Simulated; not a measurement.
# MgSc2S4 (Fd-3m): V_Mg-Te_S, q = 0

How does the lattice of MgSc2S4 (Fd-3m) respond to V_Mg-Te_S at charge 0, and which states lie at the filling edge? The model is a cell of 56 host atoms with 1 site emptied and Te put on another atom's site.

Program: an electronic-structure code. Level of theory: plane-wave PAW DFT, PBEsol; relaxation and single points of a defect supercell. Results are calculated unless marked as measured.

**1. Set-up**

The cell holds 55 atoms: 7 Mg, 16 Sc, 31 S and 1 Te. Its edges and angles: a = 10.581 Å, b = 10.581 Å, c = 10.581 Å, α = 90.0°, β = 90.0°, γ = 90.0°. It derives from MgSc2S4 (space group Fd-3m). Nearest the centre at fractional (0.317, 0.683, 0.683): Te25 at 1.22 Å, S53 at 3.07 Å, S41 at 3.07 Å, S37 at 3.07 Å, Sc17 at 3.38 Å, Sc11 at 3.38 Å, Sc12 at 3.38 Å, S29 at 3.91 Å.

The host's dielectric constants go in as inputs: 6.61 for the electrons alone, 15.67 with the ions, from a response run on this crystal (DFPT, PBEsol) at that run's own cell.

The cell's shortest repeat is 10.6 Å.

The total moment is held at 2 μB.

**2. Geometry, PBEsol**

Each atom starts 0.05 Å or so off its site in a random direction: a symmetric start keeps its symmetry, and would miss off-centre moves and Jahn–Teller distortions. Forces are taken at one point at (¼, ¼, ¼). The moment is locked at 2 μB to get this spin state; other moments, where tried, are runs of their own.

Input file q0_M2.relax/input.yaml:

```yaml
crystal:
  lattice:
    - [10.58071308, 0.0, 0.0]
    - [0.0, 10.58071308, 0.0]
    - [0.0, 0.0, 10.58071308]
  atoms:
    - { symbol: Mg, position: [0.0, 0.0, 0.0] }
    - { symbol: Mg, position: [0.0, 0.5, 0.5] }
    - { symbol: Mg, position: [0.5, 0.0, 0.5] }
    - { symbol: Mg, position: [0.5, 0.5, 0.0] }
    - { symbol: Mg, position: [0.25, 0.25, 0.25] }
    - { symbol: Mg, position: [0.75, 0.25, 0.75] }
    - { symbol: Mg, position: [0.75, 0.75, 0.25] }
    - { symbol: Sc, position: [0.125, 0.125, 0.625] }
    - { symbol: Sc, position: [0.125, 0.625, 0.125] }
    - { symbol: Sc, position: [0.625, 0.125, 0.125] }
    - { symbol: Sc, position: [0.625, 0.625, 0.625] }
    - { symbol: Sc, position: [0.375, 0.375, 0.625] }
    - { symbol: Sc, position: [0.375, 0.875, 0.125] }
    - { symbol: Sc, position: [0.875, 0.375, 0.125] }
    - { symbol: Sc, position: [0.875, 0.875, 0.625] }
    - { symbol: Sc, position: [0.375, 0.125, 0.875] }
    - { symbol: Sc, position: [0.375, 0.625, 0.375] }
    - { symbol: Sc, position: [0.875, 0.125, 0.375] }
    - { symbol: Sc, position: [0.875, 0.625, 0.875] }
    - { symbol: Sc, position: [0.125, 0.375, 0.875] }
    - { symbol: Sc, position: [0.125, 0.875, 0.375] }
    - { symbol: Sc, position: [0.625, 0.375, 0.375] }
    - { symbol: Sc, position: [0.625, 0.875, 0.875] }
    - { symbol: S, position: [0.38308278, 0.11691722, 0.11691722] }
    - { symbol: Te, position: [0.38308278, 0.61691722, 0.61691722] }
    - { symbol: S, position: [0.88308278, 0.11691722, 0.61691722] }
    - { symbol: S, position: [0.88308278, 0.61691722, 0.11691722] }
    - { symbol: S, position: [0.36691722, 0.36691722, 0.86691722] }
    - { symbol: S, position: [0.36691722, 0.86691722, 0.36691722] }
    - { symbol: S, position: [0.86691722, 0.36691722, 0.36691722] }
    - { symbol: S, position: [0.86691722, 0.86691722, 0.86691722] }
    - { symbol: S, position: [0.36691722, 0.13308278, 0.63308278] }
    - { symbol: S, position: [0.36691722, 0.63308278, 0.13308278] }
    - { symbol: S, position: [0.86691722, 0.13308278, 0.13308278] }
    - { symbol: S, position: [0.86691722, 0.63308278, 0.63308278] }
    - { symbol: S, position: [0.11691722, 0.11691722, 0.38308278] }
    - { symbol: S, position: [0.11691722, 0.61691722, 0.88308278] }
    - { symbol: S, position: [0.61691722, 0.11691722, 0.88308278] }
    - { symbol: S, position: [0.61691722, 0.61691722, 0.38308278] }
    - { symbol: S, position: [0.38308278, 0.38308278, 0.38308278] }
    - { symbol: S, position: [0.38308278, 0.88308278, 0.88308278] }
    - { symbol: S, position: [0.88308278, 0.38308278, 0.88308278] }
    - { symbol: S, position: [0.88308278, 0.88308278, 0.38308278] }
    - { symbol: S, position: [0.13308278, 0.36691722, 0.63308278] }
    - { symbol: S, position: [0.13308278, 0.86691722, 0.13308278] }
    - { symbol: S, position: [0.63308278, 0.36691722, 0.13308278] }
    - { symbol: S, position: [0.63308278, 0.86691722, 0.63308278] }
    - { symbol: S, position: [0.13308278, 0.13308278, 0.86691722] }
    - { symbol: S, position: [0.13308278, 0.63308278, 0.36691722] }
    - { symbol: S, position: [0.63308278, 0.13308278, 0.36691722] }
    - { symbol: S, position: [0.63308278, 0.63308278, 0.86691722] }
    - { symbol: S, position: [0.11691722, 0.38308278, 0.11691722] }
    - { symbol: S, position: [0.11691722, 0.88308278, 0.61691722] }
    - { symbol: S, position: [0.61691722, 0.38308278, 0.61691722] }
    - { symbol: S, position: [0.61691722, 0.88308278, 0.11691722] }
  host:
    repeats: [1, 1, 1]
    atoms:
      - { symbol: Mg, position: [0.0, 0.0, 0.0] }
      - { symbol: Mg, position: [0.0, 0.5, 0.5] }
      # ... 54 more atoms of the perfect host
basis:
  ecutwfc: 420
  xc_grid: 2
hamiltonian:
  xc: pbesol
kpoints:
  mp_grid: { grid: [1, 1, 1], shift: [0.25, 0.25, 0.25] }
magnetization:
  spin_polarized: true
  initial_magnetization: 2
  spin_locking: { lock_magnetization: hard }
scf:
  occupations: { method: fixed }
  max_iter: 80
output:
  forces: true
  charged_corrections:
    epsilon: 6.61
    static_epsilon: 15.67
    defect_position: [0.316541, 0.683459, 0.683459]
relax:
  f_tol: 0.02
  max_steps: 80
  random_displacement: { amplitude: 0.05, seed: 4466 }
checkpoint:
  write: "../q0_M2.relax.run"
  compress: false
  write_wavefunctions: true
  write_every: 100000
```

On the command line:

```sh
$ dft run input.yaml --threads 4 --pin off --max-ram 14131MiB --backend cpu --events-out ev --progress --plain --runs-dir out
```

Numbers of over 12 decimals in the logs are rounded to 6 here.

Log:

```text
[... repeated set-up lines and file paths are left out, and long positions are rounded to six places ...]
Engine: dft, x86_64-unknown-linux-gnu
Pseudopotentials: kind: paw
Pseudopotential: Mg, paw, valence charge 10, recommended cutoff 420 eV (normal), Mg.paw
Pseudopotential: Sc, paw, valence charge 11, recommended cutoff 420 eV (normal), Sc.paw
Pseudopotential: S, paw, valence charge 6, recommended cutoff 420 eV (normal), S.paw
Pseudopotential: Te, paw, valence charge 16, recommended cutoff 420 eV (normal), Te.paw
Functional definition: PBEsol
  exchange = pbesol_x
  correlation = pbesol_c
Crystal: 55 atoms, lattice volume = 1184.527 Å³
Basis set: ecut = 420 eV, 23031 PW (Γ), exchange–correlation on 144×144×144 points (8 copies of the dense FFT grid, shifted against one another)
Bands: 280, of which v1, the nominal top of the filled ones, is band 224 counted from 1 (223 counted from 0)
Symmetry: 1 space group operations
k-points: 1
Non-local potential: Mg, projectors of the file, l = 0: 3, l = 1: 2, l = 2: 1
Non-local potential: Sc, projectors of the file, l = 0: 3, l = 1: 2, l = 2: 3, l = 3: 1
Non-local potential: S, projectors of the file, l = 0: 2, l = 1: 2, l = 2: 2
Non-local potential: Te, projectors of the file, l = 0: 2, l = 1: 2, l = 2: 2, l = 3: 2
PAW form: soft (Blöchl's): semilocal exchange-correlation on the pseudo side does not see the compensation charge
PAW frozen core: Mg, regenerated for the run's functional, and the local potential with it (the file was generated under x = pbe(κ = 0.804, μ = 0.219515), c = pbe(β = 0.066725))
PAW frozen core: Sc, regenerated for the run's functional, and the local potential with it (the file was generated under x = pbe(κ = 0.804, μ = 0.219515), c = pbe(β = 0.066725))
PAW frozen core: S, regenerated for the run's functional, and the local potential with it (the file was generated under x = pbe(κ = 0.804, μ = 0.219515), c = pbe(β = 0.066725))
PAW frozen core: Te, regenerated for the run's functional, and the local potential with it (the file was generated under x = pbe(κ = 0.804, μ = 0.219515), c = pbe(β = 0.066725))
PAW one-centre angular grid: Mg, 110 points (default); XC on 64 Gauss nodes
PAW one-centre angular grid: Sc, 590 points (default); XC on 64 Gauss nodes
PAW one-centre angular grid: S, 110 points (default); XC on 64 Gauss nodes
PAW one-centre angular grid: Te, 590 points (default); XC on 64 Gauss nodes
Initial density: superposition of atomic densities (chi_scale 0.1, normalization cell, long waves kept (reshape's long-wave potential 0.13 eV rms))
Starting moments: Σ|m| = 2 μB on 55 of 55 sites
Initial wavefunctions: pseudopotential atomic-orbital guess
Functional: x = pbesol(κ = 0.804, μ = 0.123457), c = pbesol(β = 0.046)
SCF iter   1: F=—  HF=-81603.675983 eV  |F-HF|=—  |Δ(HF+E_count)|=         —  Δρ=2.13e-2 (↑1.95e-2 ↓2.13e-2)  dr2=5.00e1  dr2_m=6.03e-2  M=2.000 μB ∫|m|=2.009 μB  β_m=0.30  ethr=3.10e-3  ⟨swp⟩=4.0  Hψ=1716  notcnv=0  defer=104
preconditioner: auto → Resta (q_TF=auto, 2.320 Å⁻¹)  ε∞=7.2  [insulator: Δε(μ)=0.162 eV  Ē_g=6.925 eV  n_scr=250 (ndim 8)  ℏωp=17.2 eV  f_vac=0.002  ε∞_Penn≈7.2]
spin=Collinear: Resta preconditioning applied to the charge; magnetization (m = ρ↑ − ρ↓) channel mixes plain (no charge-response kernel on spin).
SCF iter   2: F=—  HF=-81597.511324 eV  |F-HF|=—  |Δ(HF+E_count)|=    6.16e0  Δρ=1.29e-2 (↑1.22e-2 ↓1.29e-2)  dr2=1.67e1  dr2_m=2.82e-2  M=2.000 μB ∫|m|=2.018 μB  β_m=0.48  ethr=3.10e-3  ⟨swp⟩=2.5  Hψ=790  notcnv=0  defer=107
SCF iter   3: F=—  HF=-81594.457649 eV  |F-HF|=—  |Δ(HF+E_count)|=    3.05e0  Δρ=4.98e-3 (↑4.88e-3 ↓4.98e-3)  dr2=2.27e0  dr2_m=4.97e-3  M=2.000 μB ∫|m|=2.059 μB  β_m=0.58  ethr=3.10e-3  ⟨swp⟩=2.5  Hψ=658  notcnv=0  defer=104
SCF iter   4: F=—  HF=-81594.166351 eV  |F-HF|=—  |Δ(HF+E_count)|=   2.91e-1  Δρ=1.60e-3 (↑1.55e-3 ↓1.60e-3)  dr2=1.74e-1  dr2_m=6.84e-4  M=2.000 μB ∫|m|=2.103 μB  β_m=0.74  ethr=5.07e-4  ⟨swp⟩=2.5  Hψ=657  notcnv=0  defer=107
SCF iter   5: F=—  HF=-81594.200637 eV  |F-HF|=—  |Δ(HF+E_count)|=   3.43e-2  Δρ=7.95e-4 (↑6.23e-4 ↓7.95e-4)  dr2=4.32e-2  dr2_m=4.74e-4  M=2.000 μB ∫|m|=2.107 μB  β_m=0.75  ethr=3.88e-5  ⟨swp⟩=2.5  Hψ=662  notcnv=0  defer=108
SCF iter   6: F=—  HF=-81594.211713 eV  |F-HF|=—  |Δ(HF+E_count)|=   1.11e-2  Δρ=2.78e-4 (↑2.49e-4 ↓2.78e-4)  dr2=4.66e-3  dr2_m=3.82e-5  M=2.000 μB ∫|m|=2.109 μB  β_m=0.87  ethr=9.65e-6  ⟨swp⟩=2.5  Hψ=730  notcnv=0  defer=108
SCF iter   7: F=—  HF=-81594.217995 eV  |F-HF|=—  |Δ(HF+E_count)|=   6.28e-3  Δρ=1.49e-4 (↑1.12e-4 ↓1.49e-4)  dr2=1.45e-3  dr2_m=1.84e-5  M=2.000 μB ∫|m|=2.108 μB  β_m=0.80  ethr=1.04e-6  ⟨swp⟩=2.0  Hψ=769  notcnv=0  defer=108
SCF iter   8: F=—  HF=-81594.218379 eV  |F-HF|=—  |Δ(HF+E_count)|=   3.83e-4  Δρ=3.55e-5 (↑3.54e-5 ↓3.55e-5)  dr2=8.26e-5  dr2_m=3.56e-7  M=2.000 μB ∫|m|=2.107 μB  β_m=0.90  ethr=3.23e-7  ⟨swp⟩=2.0  Hψ=704  notcnv=0  defer=107
SCF iter   9: F=-81594.218480 eV  HF=-81594.218477 eV  |F-HF|=2.76e-6  |Δ(HF+E_count)|=   9.85e-5  Δρ=1.14e-5 (↑1.09e-5 ↓1.14e-5)  dr2=9.34e-6  dr2_m=2.45e-8  M=2.000 μB ∫|m|=2.107 μB  ethr=2.23e-9  ⟨swp⟩=3.0  Hψ=2179  notcnv=0
SCF 1 converged in 9 iterations: F = -81594.218480 eV  dr2 = 9.34e-6
  greatest PAW one-centre occupation: 1.000 electrons in one spin orbital (limit 2), on the Mg atom at site 5 (counted from 0), in its partial waves of l = 0
relax step   1: F+E_penalty+E_count = -81594.21848005 eV  Δ(F+E_penalty+E_count) = +0.000e0 eV  max|allowed force component| = 2.505e0 eV/Å  Δτ_max = 0.0000 Å  (9 SCF iters, dr2 threshold 1.00e-5 eV, accepted)
[... the SCF cycles and remarks between the steps are left out from here to the last step ...]
relax step   2: F+E_penalty+E_count = -81595.35004102 eV  Δ(F+E_penalty+E_count) = -1.132e0 eV  max|allowed force component| = 9.671e-1 eV/Å  Δτ_max = 0.1949 Å  (6 SCF iters, dr2 threshold 1.00e-4 eV, accepted)
relax step   3: F+E_penalty+E_count = -81595.84440496 eV  Δ(F+E_penalty+E_count) = -4.944e-1 eV  max|allowed force component| = 3.549e-1 eV/Å  Δτ_max = 0.1949 Å  (6 SCF iters, dr2 threshold 5.85e-5 eV, accepted)
relax step   4: F+E_penalty+E_count = -81595.85217650 eV  Δ(F+E_penalty+E_count) = -7.772e-3 eV  max|allowed force component| = 2.543e-1 eV/Å  Δτ_max = 0.1412 Å  (6 SCF iters, dr2 threshold 1.70e-5 eV, accepted)
relax step   5: F+E_penalty+E_count = -81595.93582665 eV  Δ(F+E_penalty+E_count) = -8.365e-2 eV  max|allowed force component| = 7.404e-2 eV/Å  Δτ_max = 0.0905 Å  (6 SCF iters, dr2 threshold 8.71e-6 eV, accepted)
relax step   6: F+E_penalty+E_count = -81595.94160501 eV  Δ(F+E_penalty+E_count) = -5.778e-3 eV  max|allowed force component| = 4.436e-2 eV/Å  Δτ_max = 0.0222 Å  (6 SCF iters, dr2 threshold 4.65e-7 eV, accepted)
relax step   7: F+E_penalty+E_count = -81595.94354906 eV  Δ(F+E_penalty+E_count) = -1.944e-3 eV  max|allowed force component| = 1.801e-2 eV/Å  Δτ_max = 0.0233 Å  (7 SCF iters, accepted)
SCF iter   1: F=—  HF=-81595.943174 eV  |F-HF|=—  |Δ(HF+E_count)|=         —  Δρ=1.67e-4 (↑1.38e-4 ↓1.67e-4)  dr2=9.44e-4  dr2_m=5.26e-5  M=2.000 μB ∫|m|=2.074 μB  β_m=0.30  ethr=2.50e-6  ⟨swp⟩=5.0  Hψ=1136  notcnv=0  defer=108
SCF iter   2: F=—  HF=-81595.943117 eV  |F-HF|=—  |Δ(HF+E_count)|=   5.76e-5  Δρ=1.16e-4 (↑1.00e-4 ↓1.16e-4)  dr2=4.10e-4  dr2_m=2.59e-5  M=2.000 μB ∫|m|=2.074 μB  β_m=0.61  ethr=2.11e-7  ⟨swp⟩=1.5  Hψ=601  notcnv=0  defer=108
SCF iter   3: F=—  HF=-81595.943108 eV  |F-HF|=—  |Δ(HF+E_count)|=   8.33e-6  Δρ=2.12e-5 (↑2.00e-5 ↓2.12e-5)  dr2=1.98e-5  dr2_m=7.98e-7  M=2.000 μB ∫|m|=2.073 μB  β_m=0.68  ethr=9.16e-8  ⟨swp⟩=2.0  Hψ=660  notcnv=0  defer=98
SCF iter   4: F=—  HF=-81595.944043 eV  |F-HF|=—  |Δ(HF+E_count)|=   9.35e-4  Δρ=5.66e-6 (↑5.64e-6 ↓5.66e-6)  dr2=1.98e-6  dr2_m=2.44e-8  M=2.000 μB ∫|m|=2.073 μB  β_m=0.76  ethr=4.41e-9  ⟨swp⟩=2.0  Hψ=799  notcnv=0  defer=98
SCF iter   5: F=—  HF=-81595.944043 eV  |F-HF|=—  |Δ(HF+E_count)|=   2.08e-7  Δρ=2.23e-6 (↑2.00e-6 ↓2.23e-6)  dr2=3.15e-7  dr2_m=4.54e-9  M=2.000 μB ∫|m|=2.073 μB  β_m=0.83  ethr=4.41e-10  ⟨swp⟩=2.0  Hψ=884  notcnv=0  defer=98
iter 6 did not close the SCF: its close was put off for a magnetic moment that had not settled (scf_convergence_deferred on its scf_iter line)
SCF iter   6: F=-81595.944043 eV  HF=-81595.944043 eV  |F-HF|=3.26e-9  |Δ(HF+E_count)|=   4.31e-8  Δρ=7.49e-7 (↑6.84e-7 ↓7.49e-7)  dr2=4.21e-8  dr2_m=5.70e-10  M=2.000 μB ∫|m|=2.073 μB  β_m=0.87  ethr=2.23e-11  ⟨swp⟩=4.0  Hψ=1778  notcnv=0
SCF iter   7: F=-81595.944043 eV  HF=-81595.944043 eV  |F-HF|=5.97e-10  |Δ(HF+E_count)|=   1.10e-8  Δρ=2.70e-7 (↑2.63e-7 ↓2.70e-7)  dr2=5.63e-9  dr2_m=4.80e-11  M=2.000 μB ∫|m|=2.073 μB  ethr=9.39e-12  ⟨swp⟩=1.0  Hψ=1291  notcnv=0
SCF 8 converged in 7 iterations: F = -81595.944043 eV  dr2 = 5.63e-9
relax step   8: F+E_penalty+E_count = -81595.94404321 eV  Δ(F+E_penalty+E_count) = -4.942e-4 eV  max|allowed force component| = 6.970e-3 eV/Å  Δτ_max = 0.0159 Å  (7 SCF iters, accepted)
NSCF: frozen V_eff on 1 k-points
the band table was solved once a step of the walk had ended and its energy, with any forces and stress, was formed, with the checks that follow a solve (2417 applications of the Hamiltonian). They found nothing against the state; [...]
SCF converged after 7 iterations
Stability checked in part: among states of this total moment the steps that led to this state did not find it unstable. No probe was made; neither looks for a lower state of another moment (fixed_total_moment; see scf.lower_state_search)
Magnetization: 2.0000 μB (225.0000 up, 223.0000 down)
Absolute magnetization: 2.0809 μB (∫|ρ↑−ρ↓|, with the PAW one-centre terms)
Spin contamination: 0.0033 ħ² per cell (⟨S²⟩ above its minimum at these occupations)
Per-site moments (μB) at R_I (Å): [(0.000778722, 1.002156), (0.000816059, 1.003255), (0.00040912, 1.003285), [... 52 left out ...]
Free energy (F): -81595.944043 eV
Harris-Foulkes:  -81595.944043 eV  (|F-HF|=5.97e-10)
Internal energy: -81595.944043 eV  (E = F + TS)
E sigma→0 (E₀):  -81595.944043 eV
Fermi energy:    5.993492 (↑ 5.993492, ↓ 5.933612) eV
--- Per-component energies (eV) ---
  E_band       = -5764.893813
  E_kinetic    = 8234.117949
  E_local      = -33245.077198  (includes V_loc(G=0)·N_el)
  E_nonlocal   = 2544.656222
  E_hartree    = 12214.669229
  E_xc         = -4991.994971
  E_vxc        = -5175.213542  (∫ρ·V_xc dr)
  E_paw        = -39560.781722  (= ΣΔE_a)
  E_vpaw       = -2552.718213  (= ΣTr[D̂ρ^β])
  E_aug_tail   = 0.000001  (compensation charges beyond the density's cutoff)
  E_ewald      = -26796.305233
  E_core_change = 4.771680  (= ΣΔE_core)
  E_smearing   = -0.000000  (= −TS)
  E_closure    = -0.000000  (closes the sum)
  Σ components = -81595.944043   (vs F -81595.944043, Δ=0.00e0)
--- Forces (eV/Å), atoms counted from 1 ---
  atom   1  Mg    -0.00318150     0.00280720     0.00247749
  atom   2  Mg    -0.00075950     0.00052398    -0.00135601
  [... 8 atoms left out ...]
  atom  11  Sc    -0.00144415     0.00175400     0.00037574
  atom  12  Sc     0.00027149     0.00503610    -0.00028412
  [... 4 atoms left out ...]
  atom  17  Sc    -0.00099118     0.00112177     0.00696977
  [... 7 atoms left out ...]
  atom  25  Te     0.00205455    -0.00193821    -0.00134023
  [... 3 atoms left out ...]
  atom  29  S      0.00172691    -0.00041995     0.00051763
  [... 7 atoms left out ...]
  atom  37  S      0.00079154    -0.00108389    -0.00127221
  [... 3 atoms left out ...]
  atom  41  S      0.00095597    -0.00078351    -0.00308475
  [... 2 atoms left out ...]
  atom  44  S      0.00012674    -0.00233645    -0.00015222
  [... 2 atoms left out ...]
  atom  47  S     -0.00089125    -0.00052007    -0.00068276
  [... 5 atoms left out ...]
  atom  53  S     -0.00033876    -0.00074494    -0.00149997
  [... 2 atoms left out ...]
  max |Σ_I F_I| component: 3.17e-5 eV/Å
--- Band table (eV) ---
  k-point 0 ↑: bands = ["-68.5355", "-68.5352", "-68.5179", "-68.5070", [... 272 left out ...] "10.0465", "10.0626", "10.0844", "10.0967"]
  k-point 0 ↓: bands = ["-68.5350", "-68.5347", "-68.5177", "-68.5069", [... 272 left out ...] "10.0565", "10.0717", "10.1070", "10.1144"]
--- Relaxed structure (8 steps of the walk, 8 accepted, 0 SCFs on fresh bases) ---
  F+E_penalty+E_count = -81595.94404321 eV   max|allowed force component| = 6.970e-3 eV/Å
  atoms:
    - { symbol: Mg, position: [0.002076, -0.001500, -0.000916] }
    - { symbol: Mg, position: [0.005363, 0.498502, 0.499139] }
    [... 8 atoms left out ...]
    - { symbol: Sc, position: [0.635510, 0.628818, 0.629406] }
    - { symbol: Sc, position: [0.369897, 0.361906, 0.623266] }
    [... 4 atoms left out ...]
    - { symbol: Sc, position: [0.369936, 0.622643, 0.362394] }
    [... 7 atoms left out ...]
    - { symbol: Te, position: [0.349090, 0.648547, 0.649031] }
    [... 3 atoms left out ...]
    - { symbol: S, position: [0.366567, 0.862549, 0.367724] }
    [... 7 atoms left out ...]
    - { symbol: S, position: [0.120970, 0.614936, 0.876994] }
    [... 3 atoms left out ...]
    - { symbol: S, position: [0.385113, 0.883996, 0.884529] }
    [... 2 atoms left out ...]
    - { symbol: S, position: [0.131110, 0.359169, 0.631849] }
    [... 2 atoms left out ...]
    - { symbol: S, position: [0.637947, 0.867644, 0.634527] }
    [... 5 atoms left out ...]
    - { symbol: S, position: [0.121048, 0.876346, 0.615525] }
    [... 2 atoms left out ...]
```

It took 7.6 min on 4 threads of AMD EPYC 7571, shared host; peak memory 3.6 GiB.

Relaxation path:

| step | energy less that of the first step (eV) | largest force component (eV/Å) |
| --- | --- | --- |
| 1 | 0.0000 | 2.5055 |
| 2 | -1.1316 | 0.9671 |
| 3 | -1.6259 | 0.3549 |
| 4 | -1.6337 | 0.2543 |
| 5 | -1.7173 | 0.0740 |
| 6 | -1.7231 | 0.0444 |
| 7 | -1.7251 | 0.0180 |
| 8 | -1.7256 | 0.0070 |

The atoms that moved most (Å, from the sites as typed, ahead of the random displacement, the mean shift of all atoms taken out):

| atom | dx | dy | dz | length |
| --- | --- | --- | --- | --- |
| Te25 | -0.359 | 0.336 | 0.335 | 0.595 |
| Sc17 | -0.053 | -0.023 | -0.138 | 0.150 |
| Sc12 | -0.053 | -0.137 | -0.023 | 0.149 |
| Sc11 | 0.112 | 0.042 | 0.042 | 0.126 |
| Sc8 | 0.004 | -0.109 | 0.014 | 0.110 |
| Sc9 | 0.003 | 0.013 | -0.108 | 0.109 |
| S53 | 0.044 | -0.070 | -0.020 | 0.085 |
| S44 | -0.020 | -0.081 | -0.018 | 0.085 |

The largest force component ends at 0.0070 eV/Å, within the tolerance of 0.02 eV/Å. The energy fell by 1.73 eV, counted from the randomly displaced start.

The atoms nearest to the centre after the run:

| atom | distance (Å) |
| --- | --- |
| Te25 | 0.623 |
| S53 | 2.993 |
| S37 | 3.000 |
| S41 | 3.091 |
| Sc11 | 3.472 |
| Sc17 | 3.503 |
| Sc12 | 3.507 |
| S29 | 3.877 |
| S28 | 3.885 |

[end of part 1 of 2]

[Logs are printed without paths, hosts, clocks, repeated set-up lines and the standing remarks that a program may print on its own settings, such as how far it seeks lower states.]

[Hosts, paths, dates, database ids (printed as entryN), source tags and the programs' standing remarks are cut or masked in the printed files.]

[A defect's name tells the site on which it was built; relaxed atoms can leave that site.]

[For some hosts the program warned that the k-mesh of the response run may be too coarse for force constants and the static dielectric constant; such warnings are not shown here.]
